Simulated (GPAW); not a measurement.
# O K ELNES/XANES of FeHO2 (P2_1) from DFT, part 4 of 4

Aim: the near-edge shape at the O K edge of FeHO2 (P2_1), and what the core hole does to it.

GPAW 26.7.0; X-ray absorption from dipole matrix elements to empty bands, plane-wave PAW LDA+U.

So far. Step 7 (Spectrum with FCH, O atom 5): Main maxima below 24 eV (height): 1.5 eV (1.47) and 9.5 eV (2.44).  Step 7 (Spectrum with FCH, O atom 5): The hole costs E(hole) − E(ground) = 519.60 eV, and the lowest empty level of the hole cell on the spectrum's mesh lies at 5.12 eV, which puts the zero at 524.72 eV.

**8. Excitation energy, O atom 3**

Level of this step: plane-wave PAW DFT, LDA+U, self-consistent field (GPAW).

With the excited electron kept in the cell the system stays neutral, and the energy difference is an excitation energy by itself. In a small cell that electron takes up a good share of the lowest empty band, or all of one, which shifts the value from the true onset.

Changed against the first core-hole run: core hole to XCH, with the smearing that suits a partly filled band.

Contents of scf.py:

```python
import numpy as np
from ase import Atoms
from ase.parallel import parprint, paropen
from gpaw import GPAW, PW, FermiDirac, Mixer, MixerDif, setup_paths
from gpaw.test import gen
setup_paths.insert(0, '.')
gen('O', name='fch1s', xcname='LDA', corehole=(1, 0, 1), write_xml=True)
from gpaw.mpi import world
world.barrier()

atoms = Atoms('Fe4O8H4',
    cell=[[-3.05396815, 3.93189052, 0],
     [-3.05396815, -3.93189052, 0],
     [1.52762183, 0, 6.15132029]],
    scaled_positions=[[0.78729342, 0.53478827, 0.14513776],
     [0.28729342, 0.03478828, 0.14513776],
     [0.71521172, 0.96270658, 0.85486224],
     [0.21521173, 0.46270658, 0.85486224],
     [0.09086079, 0.83877319, 0.35895852],
     [0.59086079, 0.33877319, 0.35895852],
     [0.41122681, 0.65913921, 0.64104148],
     [0.91122681, 0.15913921, 0.64104148],
     [0.47909626, 0.22867987, 0.91600252],
     [0.97909625, 0.72867987, 0.91600252],
     [0.02132014, 0.27090375, 0.08399748],
     [0.52132013, 0.77090375, 0.08399748],
     [0.02128632, 0.96193246, 0.46552157],
     [0.52128633, 0.46193247, 0.46552157],
     [0.28806753, 0.72871368, 0.53447843],
     [0.78806754, 0.22871368, 0.53447843]],
    magmoms=[4.0, 4.0, -4.0, -4.0, 0.0, 0.0, 0.0, 0.0, 0.0, 0.0, 0.0, 0.0, 0.0, 0.0, 0.0, 0.0],
    pbc=True)
atoms.calc = calc = GPAW(legacy_gpaw=True, mode=PW(500, force_complex_dtype=True), xc='LDA', setups={'Fe': ':d,4', 4: 'fch1s'},
    kpts={'size': (3, 3, 2), 'gamma': True}, occupations=FermiDirac(0.04),
    charge=-1, mixer=MixerDif(0.05, 8, 50), maxiter=150,
    convergence={'density': 0.0001, 'eigenstates': 1e-6}, txt='scf.txt')
energy = atoms.get_potential_energy() + calc.get_reference_energy()
ef = calc.get_fermi_level()
out = dict(energy=energy, fermi=ef, forces=atoms.get_forces().tolist(), magmoms=atoms.get_magnetic_moments().tolist())
parprint(f'all-electron energy {energy:.4f} eV, Fermi level {ef:.4f} eV')
ev = np.array([[calc.get_eigenvalues(k, s) for k in range(len(calc.get_ibz_k_points()))] for s in range(calc.get_number_of_spins())])
out['homo'], out['lumo'], out['counts'] = ev[ev < ef].max(), ev[ev > ef].min(), sorted(set((ev < ef).sum((0, 2)).tolist()))
out['filled'] = (ev[:, 0] < ef).sum(1).tolist()
import json
with paropen('out.json', 'w') as f:
    json.dump(out, f)
```

On the command line:

```
$ OMP_NUM_THREADS=1 mpirun -n 4 gpaw python scf.py
```

Numbers of over 12 decimals in the logs are rounded to 6 here.

What it wrote:

```text
Input parameters:
  charge: -1
  convergence: {density: 0.0001,
                eigenstates: 1e-06}
  kpts: {gamma: True,
         size: (3, 3, 2)}
  maxiter: 150
  mixer: {backend: pulay,
          beta: 0.05,
          method: difference,
          nmaxold: 8,
          weight: 50}
  mode: {ecut: 500.0,
         force_complex_dtype: True,
         name: pw}
  occupations: {fixmagmom: False,
                name: fermi-dirac,
                width: 0.04}
  setups: {4: fch1s,
           Fe: :d,4}

Initialize ...

[... PAW data sets ...]

Reference energy: -153952.871137  # eV

[...]
iter: 148  -136.794427   -4.89  -3.36    -0.9986
iter: 149  -136.795081c  -5.69  -3.32    -0.9980
iter: 150  -136.795249c  -6.33c -3.43    -0.9980

Did not converge!

Here are some tips:

1) Make sure the geometry and spin-state is physically sound.
2) Use less aggressive density mixing.
3) Solve the eigenvalue problem more accurately at each scf-step.
4) Use a smoother distribution function for the occupation numbers.
5) Try adding more empty states.
6) Use enough k-points.
7) Don't let your structure optimization algorithm take too large steps.
8) Solve the Poisson equation more accurately.
9) Better initial guess for the wave functions.

See details here:

Errorcode: 42
```

Elapsed: 5.5 min, on 4 MPI ranks of Intel Xeon Platinum 8375C at 2.90GHz (Ice Lake), shared host; peak memory 0.24 GiB.

No converged result was reached; the numbers in the log don't describe the system.

The iterations didn't settle within their limit, so this step gives no result.

**9. Reference energy of the cell**

The cell and mesh change for the next run, so it gets a reference energy of its own.

Contents of scf.py:

```python
import numpy as np
from ase import Atoms
from ase.parallel import parprint, paropen
from gpaw import GPAW, PW, FermiDirac, Mixer, MixerDif, setup_paths
from gpaw.test import gen
setup_paths.insert(0, '.')
gen('O', name='nch1s', xcname='LDA', corehole=(1, 0, 0), write_xml=True)
from gpaw.mpi import world
world.barrier()

atoms = Atoms('Fe2O4H2',
    cell=[[3.05396815, 0, 0],
     [0, 3.93189052, 0],
     [-1.52634632, 0, 6.15132029]],
    scaled_positions=[[0.82305606, 0.25250515, 0.14513776],
     [0.17694394, 0.75250515, 0.85486224],
     [0.42932454, 0.2520876, 0.35895852],
     [0.57067546, 0.7520876, 0.64104148],
     [0.2082264, 0.25041639, 0.91600252],
     [0.7917736, 0.75041639, 0.08399748],
     [0.48230278, 0.05935386, 0.46552157],
     [0.51769722, 0.55935386, 0.53447843]],
    magmoms=[4.0, -4.0, 0.0, 0.0, 0.0, 0.0, 0.0, 0.0],
    pbc=True)
atoms.calc = calc = GPAW(legacy_gpaw=True, mode=PW(500, force_complex_dtype=True), xc='LDA', setups={'Fe': ':d,4', 2: 'nch1s'},
    kpts={'size': (4, 3, 2), 'gamma': True}, occupations=FermiDirac(0.02),
    charge=0, mixer=MixerDif(0.05, 8, 50), maxiter=150,
    convergence={'density': 0.0001, 'eigenstates': 1e-6}, txt='scf.txt')
energy = atoms.get_potential_energy() + calc.get_reference_energy()
ef = calc.get_fermi_level()
out = dict(energy=energy, fermi=ef, forces=atoms.get_forces().tolist(), magmoms=atoms.get_magnetic_moments().tolist())
parprint(f'all-electron energy {energy:.4f} eV, Fermi level {ef:.4f} eV')
ev = np.array([[calc.get_eigenvalues(k, s) for k in range(len(calc.get_ibz_k_points()))] for s in range(calc.get_number_of_spins())])
out['homo'], out['lumo'], out['counts'] = ev[ev < ef].max(), ev[ev > ef].min(), sorted(set((ev < ef).sum((0, 2)).tolist()))
out['filled'] = (ev[:, 0] < ef).sum(1).tolist()
import json
with paropen('out.json', 'w') as f:
    json.dump(out, f)
```

What it wrote:

```text
Input parameters:
  convergence: {density: 0.0001,
                eigenstates: 1e-06}
  kpts: {gamma: True,
         size: (4, 3, 2)}
  maxiter: 150
  mixer: {backend: pulay,
          beta: 0.05,
          method: difference,
          nmaxold: 8,
          weight: 50}
  mode: {ecut: 500.0,
         force_complex_dtype: True,
         name: pw}
  occupations: {fixmagmom: False,
                name: fermi-dirac,
[...]
--------------------------------
2s(2) :    -0.872866     1.079797
*s    :     0.127134
2p(4) :    -0.337925     0.876472
*p    :     0.662075
*d    :     0.000000
--------------------------------

Diagonalizing with gridspacing h=0.050

state   all-electron     PAW
-------------------------------
2s:      -0.872866    -0.873954
2p:      -0.337925    -0.341740
*d:                    0.050276
*f:                    0.077289
-------------------------------
all-electron energy -77307.7594 eV, Fermi level 4.1896 eV
[key lines of the parts left out:]
Converged after 30 iterations.
Dipole moment: (0.000001, -1.005147, -0.000001) |e|*Ang
Free energy:    -55.990473
Fermi level: 4.18964
```

Run time: 26 s. Hardware: 4 MPI ranks; peak memory 0.24 GiB.

**10. Spectrum with FCH, O atom 3**

A smaller cell brings the holes closer; here they are 3.1 Å apart.

Changed against the first core-hole run: supercell atoms from 16 to 8; the field's mesh follows (3×3×2 to 4×3×2).

Contents of xas.py:

```python
import numpy as np
from ase import Atoms
from ase.parallel import parprint, paropen
from gpaw import GPAW, PW, FermiDirac, Mixer, MixerDif, setup_paths
from gpaw.test import gen
setup_paths.insert(0, '.')
gen('O', name='fch1s', xcname='LDA', corehole=(1, 0, 1), write_xml=True)
from gpaw.mpi import world
world.barrier()

atoms = Atoms('Fe2O4H2',
    cell=[[3.05396815, 0, 0],
     [0, 3.93189052, 0],
     [-1.52634632, 0, 6.15132029]],
    scaled_positions=[[0.82305606, 0.25250515, 0.14513776],
     [0.17694394, 0.75250515, 0.85486224],
     [0.42932454, 0.2520876, 0.35895852],
     [0.57067546, 0.7520876, 0.64104148],
     [0.2082264, 0.25041639, 0.91600252],
     [0.7917736, 0.75041639, 0.08399748],
     [0.48230278, 0.05935386, 0.46552157],
     [0.51769722, 0.55935386, 0.53447843]],
    magmoms=[4.0, -4.0, 0.0, 0.0, 0.0, 0.0, 0.0, 0.0],
    pbc=True)
atoms.calc = calc = GPAW(legacy_gpaw=True, mode=PW(500, force_complex_dtype=True), xc='LDA', setups={'Fe': ':d,4', 2: 'fch1s'},
    kpts={'size': (4, 3, 2), 'gamma': True}, occupations=FermiDirac(0.02),
    charge=0, mixer=MixerDif(0.05, 8, 50), maxiter=150,
    convergence={'density': 0.0001, 'eigenstates': 1e-6}, txt='scf.txt')
energy = atoms.get_potential_energy() + calc.get_reference_energy()
ef = calc.get_fermi_level()
out = dict(energy=energy, fermi=ef, forces=atoms.get_forces().tolist(), magmoms=atoms.get_magnetic_moments().tolist())
parprint(f'all-electron energy {energy:.4f} eV, Fermi level {ef:.4f} eV')
ev = np.array([[calc.get_eigenvalues(k, s) for k in range(len(calc.get_ibz_k_points()))] for s in range(calc.get_number_of_spins())])
out['homo'], out['lumo'], out['counts'] = ev[ev < ef].max(), ev[ev > ef].min(), sorted(set((ev < ef).sum((0, 2)).tolist()))
out['filled'] = (ev[:, 0] < ef).sum(1).tolist()

from ase.units import Ha
from gpaw.xas import dipole_matrix_elements
nb = int(calc.get_number_of_electrons() / 2) + 57
top, nb = nb, nb + 8 + nb // 12
nscf = calc.fixed_density(kpts={'size': (5, 4, 3), 'gamma': True}, nbands=nb,
    convergence={'bands': top, 'eigenstates': 5e-3}, maxiter=60, txt='nscf.txt')
cell = atoms.cell.array
ops = [cell.T @ U.T @ np.linalg.inv(cell.T) for U in nscf.wfs.kd.symmetry.op_scc]
filled = [21, 21]  # bands filled in the ground state, by spin
E = np.arange(-6, 34, 0.1)
fwhm = np.interp(E, [4, 25], [0.9, 3.5])
Y, X, zero, highest = 0, 0, 1e9, 1e9
for spin in range(nscf.get_number_of_spins()):
    wfs = nscf.wfs
    mine = wfs.bd.get_slice()  # this rank's bands
    A = dipole_matrix_elements(wfs.setups[2])
    eps = np.zeros((wfs.kd.nibzkpts, nb))
    d = np.zeros((3, A.shape[1], wfs.kd.nibzkpts, nb), complex)
    for kpt in wfs.kpt_u:
        if kpt.s == spin and 2 in kpt.P_ani:
            eps[kpt.k, mine] = kpt.eps_n * Ha
            d[:, :, kpt.k, mine] = (kpt.weight * wfs.nspins / 2) ** 0.5 * np.inner(A, kpt.P_ani[2])
    world.sum(eps)
    world.sum(d)
    T = np.einsum('amkn,bmkn->abkn', d, d.conj()).real
    T = sum(np.einsum('ai,ijkn,bj->abkn', R, T, R) for R in ops) / len(ops)
    empty = np.ones_like(eps, bool) & (np.arange(nb) >= filled[spin])
    zero, highest = min(zero, eps[empty].min()), min(highest, eps[:, top - 1].min())
    lines = [(eps, T, empty)] if spin == 0 else lines + [(eps, T, empty)]
for eps, T, empty in lines:
    f = np.einsum('aakn->akn', T).reshape(3, -1)
    x = eps.ravel() - zero
    w = np.interp(x, E, fwhm) / 2.35482
    g = np.exp(-0.5 * ((E[:, None] - x) / w) ** 2) / (w * (2 * np.pi) ** 0.5)
    Y = Y + (f * empty.ravel()) @ g.T
    X = X + (f * ~empty.ravel()) @ g.T
out.update(E=E.round(2).tolist(), xas=Y.tolist(), xes=X.tolist(), zero=zero, valid=highest - zero, nk=len(eps), nb=nb)
for i in range(0, len(E), 10):
    parprint(f'{E[i]:7.2f}', *(f'{v:10.3e}' for v in Y[:, i]))
import json
with paropen('out.json', 'w') as f:
    json.dump(out, f)
```

On the command line:

```
$ OMP_NUM_THREADS=1 mpirun -n 4 gpaw python xas.py
```

What it wrote:

```text
Input parameters:
  convergence: {density: 0.0001,
                eigenstates: 1e-06}
  kpts: {gamma: True,
         size: (4, 3, 2)}
  maxiter: 150
  mixer: {backend: pulay,
          beta: 0.05,
          method: difference,
          nmaxold: 8,
          weight: 50}
  mode: {ecut: 500.0,
         force_complex_dtype: True,
         name: pw}
  occupations: {fixmagmom: False,
                name: fermi-dirac,
[...]
2s:      -1.594915    -1.596334
2p:      -1.067100    -1.073375
*d:                   -0.060686
*f:                   -0.013559
-------------------------------
all-electron energy -76787.2900 eV, Fermi level 4.4897 eV
  -6.00  2.772e-63  1.818e-60  9.611e-60
  -5.00  2.789e-46  4.322e-44  2.310e-43
  -4.00  3.708e-32  1.139e-30  5.952e-30
  -3.00  5.568e-21  3.607e-20  1.663e-19
[...]
32.00  1.538e-04  1.656e-04  1.301e-04
  33.00  1.214e-04  1.549e-04  1.338e-04
[key lines of the parts left out:]
Converged after 45 iterations.
Dipole moment: (-0.066514, -1.341712, -0.084932) |e|*Ang
Free energy:    -86.187824
Fermi level: 4.48973
```

Elapsed: 63 s, on 4 MPI ranks; peak memory 0.34 GiB.

These settings depart from the first run's and aren't meant as converged.

The scaled spectrum changes by 10 % r.m.s. The highest intensity below 16 eV goes from 9.1 eV (2.80) to 9.4 eV (2.76).

| E (eV) | first run | this run |
| --- | --- | --- |
| -2.0 | 0.00 | 0.00 |
| -0.5 | 0.04 | 0.04 |
| 1.0 | 0.64 | 0.54 |
| 2.5 | 0.11 | 0.22 |
| 4.0 | 0.27 | 0.26 |
| 5.5 | 0.96 | 1.05 |
| 7.0 | 2.17 | 1.90 |
| 8.5 | 2.75 | 2.46 |
| 10.0 | 2.35 | 2.50 |
| 11.5 | 1.20 | 1.29 |
| 13.0 | 0.70 | 0.84 |
| 14.5 | 0.54 | 0.61 |
| 16.0 | 0.50 | 0.55 |
| 17.5 | 0.42 | 0.45 |
| 19.0 | 0.41 | 0.43 |
| 20.5 | 0.51 | 0.50 |
| 22.0 | 0.59 | 0.56 |
| 23.5 | 0.62 | 0.63 |
| 25.0 | 0.62 | 0.63 |
| 26.5 | 0.61 | 0.63 |
| 28.0 | 0.73 | 0.73 |
| 29.5 | 0.99 | 1.00 |
| 31.0 | 1.19 | 1.19 |

**11. With and without the hole**

Both curves are counted from their own zero, so only the shift of weight within the empty states shows.

| E (eV) | no hole | FCH |
| --- | --- | --- |
| -2.0 | 0.00 | 0.00 |
| -1.0 | 0.00 | 0.00 |
| 0.0 | 0.28 | 0.24 |
| 1.0 | 0.72 | 0.64 |
| 2.0 | 0.83 | 0.34 |
| 3.0 | 0.04 | 0.05 |
| 4.0 | 0.15 | 0.27 |
| 5.0 | 0.33 | 0.49 |
| 6.0 | 0.70 | 1.73 |
| 7.0 | 1.12 | 2.17 |
| 8.0 | 1.10 | 2.61 |
| 9.0 | 1.50 | 2.80 |
| 10.0 | 2.19 | 2.35 |
| 11.0 | 2.56 | 1.46 |
| 12.0 | 2.39 | 1.00 |
| 13.0 | 1.69 | 0.70 |
| 14.0 | 1.12 | 0.57 |
| 15.0 | 0.84 | 0.53 |
| 16.0 | 0.69 | 0.50 |
| 17.0 | 0.56 | 0.45 |
| 18.0 | 0.47 | 0.41 |
| 19.0 | 0.45 | 0.41 |
| 20.0 | 0.47 | 0.47 |
| 21.0 | 0.49 | 0.55 |
| 22.0 | 0.52 | 0.59 |
| 23.0 | 0.55 | 0.61 |
| 24.0 | 0.55 | 0.62 |
| 25.0 | 0.53 | 0.62 |
| 26.0 | 0.50 | 0.61 |
| 27.0 | 0.50 | 0.63 |
| 28.0 | 0.53 | 0.73 |
| 29.0 | 0.63 | 0.89 |
| 30.0 | 0.78 | 1.07 |
| 31.0 | 0.92 | 1.19 |
| 32.0 | 1.01 | 1.21 |

With each curve scaled to its own mean, the area from −2 to 6 eV with the hole is 2.8 against 2.7, and the centre of weight from −1 to 20 eV moves by -1.1 eV; the shape changes all the same, by 59 % r.m.s.

**12. Site by site**

| atom | surroundings | onset shift (eV) | energy of the highest intensity below 16 eV |
| --- | --- | --- | --- |
| 3 | 1 H at 1.00 Å, 1 H at 1.62 Å and 2 Fe at 2.01 Å (distorted tetrahedral, site symmetry 1) | +0.00 | 9.1 |
| 5 | 1 Fe at 1.99 Å, 1 Fe at 2.01 Å and 2 Fe at 2.08 Å (4-fold, site symmetry 1) | -1.06 | 9.5 |

On one energy scale, from the first site's zero:

| E (eV) | atom 3 | atom 5 |
| --- | --- | --- |
| -2.0 | 0.00 | 0.00 |
| -1.0 | 0.00 | 0.61 |
| 0.0 | 0.24 | 1.18 |
| 1.0 | 0.64 | 1.01 |
| 2.0 | 0.34 | 0.03 |
| 3.0 | 0.05 | 0.13 |
| 4.0 | 0.27 | 0.35 |
| 5.0 | 0.49 | 0.73 |
| 6.0 | 1.73 | 1.55 |
| 7.0 | 2.17 | 1.95 |
| 8.0 | 2.61 | 2.37 |
| 9.0 | 2.80 | 2.31 |
| 10.0 | 2.35 | 1.75 |
| 11.0 | 1.46 | 1.34 |
| 12.0 | 1.00 | 0.97 |
| 13.0 | 0.70 | 0.72 |
| 14.0 | 0.57 | 0.66 |
| 15.0 | 0.53 | 0.64 |
| 16.0 | 0.50 | 0.56 |
| 17.0 | 0.45 | 0.49 |
| 18.0 | 0.41 | 0.49 |
| 19.0 | 0.41 | 0.51 |
| 20.0 | 0.47 | 0.52 |
| 21.0 | 0.55 | 0.50 |
| 22.0 | 0.59 | 0.47 |
| 23.0 | 0.61 | 0.49 |
| 24.0 | 0.62 | 0.57 |
| 25.0 | 0.62 | 0.66 |
| 26.0 | 0.61 | 0.75 |
| 27.0 | 0.63 | 0.86 |
| 28.0 | 0.73 | 0.99 |
| 29.0 | 0.89 | 1.10 |
| 30.0 | 1.07 | 1.13 |
| 31.0 | 1.19 | 1.11 |
| 32.0 | 1.21 | 1.08 |

**13. What came out**

| Quantity | Value |
| --- | --- |
| absorber and edge | O K, atom 3 of the ground-state input (counted from 1) |
| surroundings | 1 H at 1.00 Å, 1 H at 1.62 Å and 2 Fe at 2.01 Å (distorted tetrahedral, site symmetry 1) |
| highest intensity below 16 eV | 9.1 eV above the zero, height 2.80 |
| photon energy of the zero (spin-polarised hole, raw) | 525.8 eV (LDA puts this hole about 4 eV below PBE, itself good to a few eV) |

What this shows: The O K edge of atom 3, with 1 H at 1.00 Å, 1 H at 1.62 Å and 2 Fe at 2.01 Å (distorted tetrahedral, site symmetry 1), has its highest intensity of the first 16 eV at 9.1 eV above the zero, near 535 eV in photon energy (LDA puts this hole about 4 eV below PBE, itself good to a few eV), 2.8 times the mean level of the first 20 eV (Gaussian full width 0.9 eV up to 4 eV, rising linearly to 3.5 eV at 25 eV). The O K spectra of the 2 sites differ in shape by up to 27 % r.m.s. after the best shift, and their zeros spread over 1.06 eV. With each curve scaled to its own mean, the area from −2 to 6 eV with the hole is 2.8 against 2.7, and the centre of weight from −1 to 20 eV moves by -1.1 eV; the shape changes all the same, by 59 % r.m.s. A cell with holes 3.1 Å apart changes the curve by 10 % r.m.s. (9 % after the best shift). At the O K edge of atom 3 polarisation matters most near 9.3 eV, where the curves differ by 2.2 on this scale. The hole lies in one spin channel, while the script sums the empty states of both and takes the lower zero; where the two channels are split, this blurs and shifts the curve. The spins start antiferromagnetically in a simple order, which needn't be the measured one; gap and edge can depend on it. The holes are only 5.0 Å apart, so the shape is probably not converged with cell size; no larger cell was run here. The mesh is coarse (0.44 Å⁻¹ between points), so small maxima may be mesh ripples. The structure is a computed Materials Project entry and may be a hypothetical form.

[Banner, clock and machine lines of the logs are left out without a mark of their own.]

[Logs are printed without paths, hosts, clocks, repeated set-up lines and the standing remarks that a program may print on its own settings, such as how far it seeks lower states.]

[Hosts, paths, dates, database ids (printed as entryN), source tags and the programs' standing remarks are cut or masked in the printed files.]

[Lists of maxima count a maximum above −3 eV only where it reaches 4 % of the highest in the window and stands out from its surroundings by 2 % of it (1.5 % where it reaches 55 %); shoulders and weaker maxima are passed over, and of the rest the first, up to two pre-edge ones and the few strongest are named.]
